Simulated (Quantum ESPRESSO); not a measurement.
# BaCo2As2: which magnetic order is lowest, part 3 of 3

A self-consistent run ends on one state, which hangs on the start. Several orders of BaCo2As2 are started in Quantum ESPRESSO and their energies compared.

Quantum ESPRESSO 7.5; PBE; plane waves with GBRV 1.5 PBE potentials, no spin-orbit coupling.

So far, absolute magnetization (μB): step 2 (run 1, typed as ferro ++) 1.27.

### Step 6. What a mistake does

As a test, an input with a fault in it is run.

The input, pw.in:

```
&CONTROL
  calculation = 'scf'
  prefix = 'pwscf'
  outdir = './tmp'
  pseudo_dir = './pseudo'
  disk_io = 'nowf'
/
&SYSTEM
  ibrav = 0
  nat = 5
  ntyp = 3
  ecutwfc = 12
  ecutrho = 280
  nbnd = 39
  occupations = 'smearing'
  smearing = 'fd'
  degauss = 0.00367493
  nspin = 2
  starting_magnetization(1) = 0
  starting_magnetization(2) = 0.1176
  starting_magnetization(3) = 0
/
&ELECTRONS
  conv_thr = 1d-08
  electron_maxstep = 50
  mixing_beta = 0.3
/
ATOMIC_SPECIES
Ba    137.3270 ba_pbe_v1.uspp.F.UPF
Co     58.9332 co_pbe_v1.2.uspp.F.UPF
As     74.9216 as_pbe_v1.uspp.F.UPF
CELL_PARAMETERS angstrom
  -2.0009678431    2.0009678431    6.1956056272
   2.0009678431   -2.0009678431    6.1956056272
   2.0009678431    2.0009678431   -6.1956056272
ATOMIC_POSITIONS crystal
Ba      0.0000000000    0.0000000000    0.0000000000
Co      0.7500000000    0.2500000000    0.5000000000
Co      0.2500000000    0.7500000000    0.5000000000
As      0.6570818800    0.6570818800    0.0000000000
As      0.3429181200    0.3429181200    0.0000000000
K_POINTS automatic
12 12 12 0 0 0
```

Command:

```sh
$ OMP_NUM_THREADS=1 mpirun -n 4 pw.x -nk 4 -in pw.in > pw.out
```

The log of the run:

```text
[banner, memory and clock lines left out]
Program PWSCF v.7.5 starts

     Message from routine setup:
     using ibrav=0 with symmetry is DISCOURAGED, use correct ibrav instead

     bravais-lattice index     =            0
     lattice parameter (alat)  =      12.8714  a.u.
     unit-cell volume          =     669.6079 (a.u.)^3
     number of atoms/cell      =            5
     number of atomic types    =            3
     number of electrons       =        54.00
     number of Kohn-Sham states=           39
     kinetic-energy cutoff     =      12.0000  Ry
     charge density cutoff     =     280.0000  Ry
     scf convergence threshold =      1.0E-08
     mixing beta               =       0.3000
     number of iterations used =            8  plain     mixing
     Exchange-correlation= SLA  PW   PBE  PBE
                           (   1   4   3   4   0   0   0)

     [... lines left out ...]
     PseudoPot. # 1 for Ba read from file:
     ba_pbe_v1.uspp.F.UPF
     Pseudo is Ultrasoft + core correction, Zval = 10.0

     PseudoPot. # 2 for Co read from file:
     co_pbe_v1.2.uspp.F.UPF
     Pseudo is Ultrasoft + core correction, Zval = 17.0

     PseudoPot. # 3 for As read from file:
     as_pbe_v1.uspp.F.UPF
     Pseudo is Ultrasoft + core correction, Zval =  5.0

     atomic species   valence    mass     pseudopotential
     Ba               10.00   137.32700     Ba( 1.00)
     Co               17.00    58.93320     Co( 1.00)
     As                5.00    74.92160     As( 1.00)

     Starting magnetic structure
     atomic species   magnetization
     Ba              0.000
     Co              0.118
     As              0.000

     16 Sym. Ops., with inversion, found

   Cartesian axes

     site n.     atom                  positions (alat units)
         1        Ba     tau(   1) = (   0.0000000   0.0000000   0.0000000  )
         2        Co     tau(   2) = (   0.0000000   0.2937735   0.4548061  )
         3        Co     tau(   3) = (   0.2937735   0.0000000   0.4548061  )
         4        As     tau(   4) = (  -0.0000000   0.0000000   1.1953793  )
         5        As     tau(   5) = (   0.0000000   0.0000000   0.6238450  )

     number of k points=   163  Fermi-Dirac smearing, width (Ry)=  0.0037

     Number of k-points >= 100: set verbosity='high' to print them.

     Dense  grid:    53007 G-vectors     FFT dimensions: (  72,  72,  72)

     Smooth grid:     3749 G-vectors     FFT dimensions: (  30,  30,  30)

     Check: negative core charge=   -0.000011
     Generating pointlists ...
     new r_m :   0.2080 (alat units)  2.6773 (a.u.) for type    1
     new r_m :   0.1398 (alat units)  1.7996 (a.u.) for type    2
     new r_m :   0.1398 (alat units)  1.7996 (a.u.) for type    3

     Initial potential from superposition of free atoms

     starting charge      51.9845, renormalised to      54.0000

     negative rho (up, down):  4.902E-02 4.902E-02
     Starting wfcs are   47 randomized atomic wfcs

     Self-consistent Calculation

     iteration #  1     ecut=    12.00 Ry     beta= 0.30
     Davidson diagonalization with overlap
     ethr =  1.00E-02,  avg # of iterations =  5.9

     negative rho (up, down):  4.047E-02 4.035E-02

     total energy              =    -689.09499514 Ry
     estimated scf accuracy    <      98.25574948 Ry

     total magnetization       =     0.26 Bohr mag/cell
     absolute magnetization    =     0.37 Bohr mag/cell

     [... further iterations left out ...]

     iteration # 14     ecut=    12.00 Ry     beta= 0.30
     Davidson diagonalization with overlap
     ethr =  1.27E-10,  avg # of iterations =  2.0

     negative rho (up, down):  4.175E-02 4.175E-02

     Magnetic moment per site  (integrated on atomic sphere of radius R)
     atom   1 (R=0.208)  charge=  7.9788  magn=  0.0000
     atom   2 (R=0.140)  charge= 15.6286  magn=  0.0002
     atom   3 (R=0.140)  charge= 15.6286  magn=  0.0002
     atom   4 (R=0.140)  charge=  2.2925  magn= -0.0000
     atom   5 (R=0.140)  charge=  2.2925  magn= -0.0000

     End of self-consistent calculation

     Number of k-points >= 100: set verbosity='high' to print the bands.

     the Fermi energy is    11.2077 ev

!    total energy              =    -702.89906563 Ry
     estimated scf accuracy    <          6.4E-09 Ry
     smearing contrib. (-TS)   =      -0.00188100 Ry
     internal energy E=F+TS    =    -702.89718463 Ry

     The total energy is F=E-TS. E is the sum of the following terms:
     one-electron contribution =    -491.63561203 Ry
     hartree contribution      =     250.35146118 Ry
     xc contribution           =    -146.67041357 Ry
     ewald contribution        =    -314.94262020 Ry

     total magnetization       =     0.00 Bohr mag/cell
     absolute magnetization    =     0.00 Bohr mag/cell

     convergence has been achieved in  14 iterations
```

Elapsed: 1.7 min, on 4 MPI ranks of Arm Neoverse V1, shared host; peak memory 0.81 GiB; 6.9 min of CPU time.

Convergence was reached, yet the input spoils the result.

The fault in the input: a cutoff far too low.

Side by side:

```csv
quantity,this run,same start on sound input,difference
largest moment (μB),1.613e-4,0.56238,-0.562
magnetization (μB),0,1.159,-1.16
absolute magnetization (μB),0,1.274,-1.27
```

One result that differs is the largest moment, 1.6e-4 μB against 0.562 μB.

### Step 7. The states side by side

An order is kept where moments of 0.15 μB or more survive with the typed signs; meshes match where a doubled cell samples the same k points as the first cell.

Orders:

```csv
start,final state,typed order kept,energy over the lowest (meV a seeded atom),largest site moment (μB),net moment (μB a cell of the first run),mesh matched,CPU time (s)
ferro ++,ferromagnetic,yes,0,0.5624,1.159,yes,3119
antiferro +-,non-magnetic,no,25.62,7.90e-4,0,yes,4035
"antiferro q=(1/2,1/2,1/2) +-+-",antiferromagnetic,yes,1.573,0.5372,0,yes,7977
no spin polarisation,non-magnetic,-,25.56,0,0,yes,1576
```

### Step 8. Summary of results

| Item | Value |
| --- | --- |
| lowest state found | ferromagnetic (from ferro ++) |
| largest site moment | 0.562 μB |
| next state with moments | antiferromagnetic, 1.57 meV a seeded atom higher |
| state without moments | 25.6 meV a seeded atom higher |

The two lowest states lie so close that the mesh, the smearing, the functional or spin–orbit coupling could swap them. At this level spin polarisation gains little. 1 start lost its moments. This is the lowest of 4 collinear or spinless starts, no proof of the ground state.

[Logs and program files are shortened in this print: banners, set-up blocks, solver, clock and traceback lines can be left out without a mark of their own.]

[Logs are printed without paths, hosts, clocks, repeated set-up lines and the standing remarks that a program may print on its own settings, such as how far it seeks lower states.]

[Hosts, paths, dates, database ids (printed as entryN), source tags and the programs' standing remarks are cut or masked in the printed files.]

[Where a cell is said to come from a database of computed structures, the database is the Materials Project.]
